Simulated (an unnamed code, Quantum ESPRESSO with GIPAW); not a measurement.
# 13C and 17O NMR of K2CO3, calculated, part 2 of 2

Wanted: NMR shieldings and quadrupolar couplings for each site of K2CO3.

Quantum ESPRESSO with GIPAW; PBEsol.

So far. Step 3 (Shieldings): In this run the largest span is that of O(1) (site symmetry 1), with principal values -58.9, 54.4 and 157.2 ppm. On O(1) the middle shielded direction lies along its short bond to C. On O(2) the middle shielded direction lies along its short bond to C.

### Step 4. Field gradients

Level of this step: DFT, PBEsol, plane-wave PAW, default files, scalar-relativistic, field gradients (unnamed code).

17O and 39K have a quadrupole moment, which couples to the field gradient and broadens the lines. The gradient is a property of the ground-state density and needs no response; it is taken from a second code that counts the whole PAW charge. C_Q = eQV_zz/h, with Q = -0.02558 barn for 17O, 0.0603 barn for 39K.

This step: DFT, PBEsol, plane-wave PAW, default files (PAW set soft_2), scalar-relativistic, field gradients (unnamed code), on the same atoms.

File input.yaml:

```yaml
crystal:
  lattice:
    - [2.8375, -4.96, 0.0]
    - [2.8375, 4.96, 0.0]
    - [-0.8309590496, 0.0, 6.9686319359]
  atoms:
    - { symbol: K, position: [0.0, 0.0, 0.5] }
    - { symbol: K, position: [0.0, 0.0, 0.0] }
    - { symbol: K, position: [0.3349519539, 0.6650480461, 0.25] }
    - { symbol: K, position: [0.6650480461, 0.3349519539, 0.75] }
    - { symbol: O, position: [0.582380723, 0.7864855649, 0.7065815212] }
    - { symbol: O, position: [0.2135144351, 0.417619277, 0.7934184788] }
    - { symbol: O, position: [0.417619277, 0.2135144351, 0.2934184788] }
    - { symbol: O, position: [0.7864855649, 0.582380723, 0.2065815212] }
    - { symbol: O, position: [0.2020402206, 0.7979597794, 0.75] }
    - { symbol: O, position: [0.7979597794, 0.2020402206, 0.25] }
    - { symbol: C, position: [0.3327218901, 0.6672781099, 0.75] }
    - { symbol: C, position: [0.6672781099, 0.3327218901, 0.25] }
kpoints:
  mp_grid: { grid: [5, 5, 4] }
scf:
  occupations: { method: fixed }
hamiltonian:
  xc: pbesol
output:
  forces: false
  stress: false
  efg: { quadrupole_moments_barn: { K: 0.0603, O: -0.02558 } }
```

Run with:

```bash
$ dft run input.yaml --threads 8 --pin off --max-ram 16384MiB --backend cpu --events-out ev --progress --plain --runs-dir out
```

The program printed:

```text
[... set-up, SCF cycles and energies left out ...]
--- PAW observables at the nuclei: V_zz in 10²¹ V/m², potentials from the cell's mean, atoms counted from 1 ---
  atom   1  K  V_zz =    +1.136566   η = 0.7184   by run symmetry: allowed   C_q = +1.6572 MHz
  atom   2  K  V_zz =    +1.136566   η = 0.7184   by run symmetry: allowed   C_q = +1.6572 MHz
  atom   3  K  V_zz =    +3.521689   η = 0.0544   by run symmetry: allowed   C_q = +5.1348 MHz
  atom   4  K  V_zz =    +3.521689   η = 0.0544   by run symmetry: allowed   C_q = +5.1348 MHz
  atom   5  O  V_zz =   -11.509509   η = 0.9624   by run symmetry: allowed   C_q = +7.1189 MHz
  atom   6  O  V_zz =   -11.509509   η = 0.9624   by run symmetry: allowed   C_q = +7.1189 MHz
  atom   7  O  V_zz =   -11.509509   η = 0.9624   by run symmetry: allowed   C_q = +7.1189 MHz
  atom   8  O  V_zz =   -11.509509   η = 0.9624   by run symmetry: allowed   C_q = +7.1189 MHz
  atom   9  O  V_zz =   -11.533449   η = 0.9566   by run symmetry: allowed   C_q = +7.1337 MHz
  atom  10  O  V_zz =   -11.533449   η = 0.9566   by run symmetry: allowed   C_q = +7.1337 MHz
  atom  11  C  V_zz =    +2.628332   η = 0.0016   by run symmetry: allowed
  atom  12  C  V_zz =    +2.628332   η = 0.0016   by run symmetry: allowed
[the lines on potentials at the nuclei are left out]
```

Run time: 4.3 s. Hardware: 8 threads of Arm Neoverse N1, shared host; peak memory 0.84 GiB.

The same from gipaw.x, job efg, which warns that it leaves out the neighbours' augmentation charge. V_zz in 10²¹ V/m²:

| site | unnamed code | gipaw.x | η_Q, first | η_Q, second |
| --- | --- | --- | --- | --- |
| K(1) | 1.137 | 1.166 | 0.72 | 0.73 |
| K(2) | 3.522 | 3.493 | 0.05 | 0.06 |
| O(1) | -11.510 | -11.571 | 0.96 | 0.94 |
| O(2) | -11.533 | -11.612 | 0.96 | 0.93 |
| C | 2.628 | 3.124 | 0.00 | 0.00 |

Among gradients over 0.05 the ratio is farthest from one on C, by 19 %; the first column is used below.

Among nuclei of half-integer spin the second-order effect is largest for 39K on K(2) (spin 3/2, C_Q 5.13 MHz): at 9.4 T it moves the centre of gravity of the MAS line by -1887 ppm from δ_iso, and by a quarter of that at twice the field, by δ_Q = −(3/40)(C_Q/ν0)²(1 + η²/3)[I(I+1) − 3/4]/[I²(2I−1)²] × 10⁶ ppm with ν0 = 18.7 MHz. A line so broad is out of reach of MAS and is recorded static.

### Step 5. From shieldings to shifts

A shielding is counted from the bare nucleus and a shift from a reference compound, with the opposite sign. Here the reference is a mean over several measured solids, with the slope held at one.

To turn shieldings into shifts, lines fitted to measured solids are used. 13C: δ = (162.2 − σ), zero at TMS, fitted to 6 measured values, from C, KHCO3, Li2CO3, MgCO3, Na2CO3 and SiC, with a scatter of 0.77 ppm r.m.s., on σ without the shape term. Kinds of site that fitted badly were split off after the misses were seen, so the scatter is that of the points kept.

Covalently bonded atoms count as neighbours within 1.18 times the sum of their radii. Otherwise a cation's neighbours lie within 1.2 times its shortest bond (1.3 for large cations, each anion's radius taken off where they differ), and an anion's are the cations that count it.

| site | atom no. | atoms in cell | surroundings | bonds (Å) | δ_iso (ppm) | C_Q (MHz) | η_Q |
| --- | --- | --- | --- | --- | --- | --- | --- |
| K(1) | 1 | 2 | KO6 | 2.64 to 2.76 | - | 1.66 | 0.72 |
| K(2) | 3 | 2 | KO8 | 2.86 to 3.31 | - | 5.13 | 0.05 |
| O(1) | 5 | 4 | bound to CK5 | 1.30 to 3.31 | - | 7.12 | 0.96 |
| O(2) | 9 | 2 | bound to CK4 | 1.30 to 2.86 | - | 7.13 | 0.96 |
| C | 11 | 2 | CO3 | 1.297 | 169.6 | - | - |

By surroundings the K shieldings are 6-coordinate: 1162.6; 8-coordinate: 1197.7 ppm. By surroundings the O shieldings are 5-coordinate: 45.6; 6-coordinate: 50.9 ppm.

Simulated spectrum, 13C MAS at 25 kHz, 11.7 T (125.3 MHz), lines broadened by 0.8 ppm; rigid lattice, with dipolar and J couplings left out: a single narrow line at 169.6 ppm.

Simulated spectrum: 17O fast MAS, 20 T (115.5 MHz), central transition to second order, lines broadened by 1.5 ppm; the axis counts ppm from the isotropic position of O(1), as −Δσ; rigid lattice, with dipolar and J couplings and satellite transitions left out.

offset (ppm), intensity and a bar:
```
     14.1       0.00 
     11.4       0.00 
      8.6       0.00 
      5.9       0.02 #
      3.3       0.09 ###
      0.6       0.13 ####
     -2.2       0.28 ########
     -4.7       0.29 #########
     -7.5       0.31 #########
    -10.2       0.34 ##########
    -12.8       0.36 ###########
    -15.5       0.40 ############
    -18.3       0.44 #############
    -21.0       0.50 ###############
    -23.6       0.59 ##################
    -26.3       0.79 ########################
    -29.1       0.82 #########################
    -31.6       1.00 ##############################
    -34.4       0.70 #####################
    -37.1       0.47 ##############
    -39.7       0.29 #########
    -42.4       0.26 ########
    -45.2       0.24 #######
    -47.9       0.22 #######
    -50.5       0.21 ######
    -53.2       0.20 ######
    -56.0       0.19 ######
    -58.5       0.17 #####
    -61.3       0.12 ####
    -64.0       0.10 ###
    -66.6       0.01 
    -69.3       0.00 
    -72.1       0.00 
    -74.6       0.00
```

Most prominent maxima (ppm: height): -31.6: 1.00.

### Step 6. What came out

```
13C shift                        : 169.6 ppm
17O shielding without shape term : 45.6, 50.9 ppm
17O size of C_Q                  : 7.13, 7.12 MHz
39K shielding without shape term : 1162.6, 1197.7 ppm
39K size of C_Q                  : 1.66, 5.13 MHz
```

What this shows: 13C has one site (CO3), with isotropic shift 169.6 ppm. No sound run at another cutoff or mesh is at hand, so convergence rests on the f-sum rule and on experience with these files. In PBE checks against another PAW code, field gradients made this way came out 2 to 6 % larger on O (three silicas and corundum) and 10 % smaller on Al (corundum alone). This build of gipaw.x prints that it is not audited and that its numbers are no references by themselves. It also reports spline_ps as false although the input sets it; why was not traced.

[Banner, clock, file and message-heading lines were taken out of the pw.x and gipaw.x logs.]

[Logs are printed without paths, hosts, clocks, repeated set-up lines and the standing remarks that a program may print on its own settings, such as how far it seeks lower states.]

[Hosts, paths, dates, database ids (printed as entryN), source tags and the programs' standing remarks are cut or masked in the printed files.]

[Where no reference line passes its bar on scatter, no shift is given, so a measured shift of this compound may stand uncompared.]

[This study's Quantum ESPRESSO runs used a patched development version (8.0dev).]
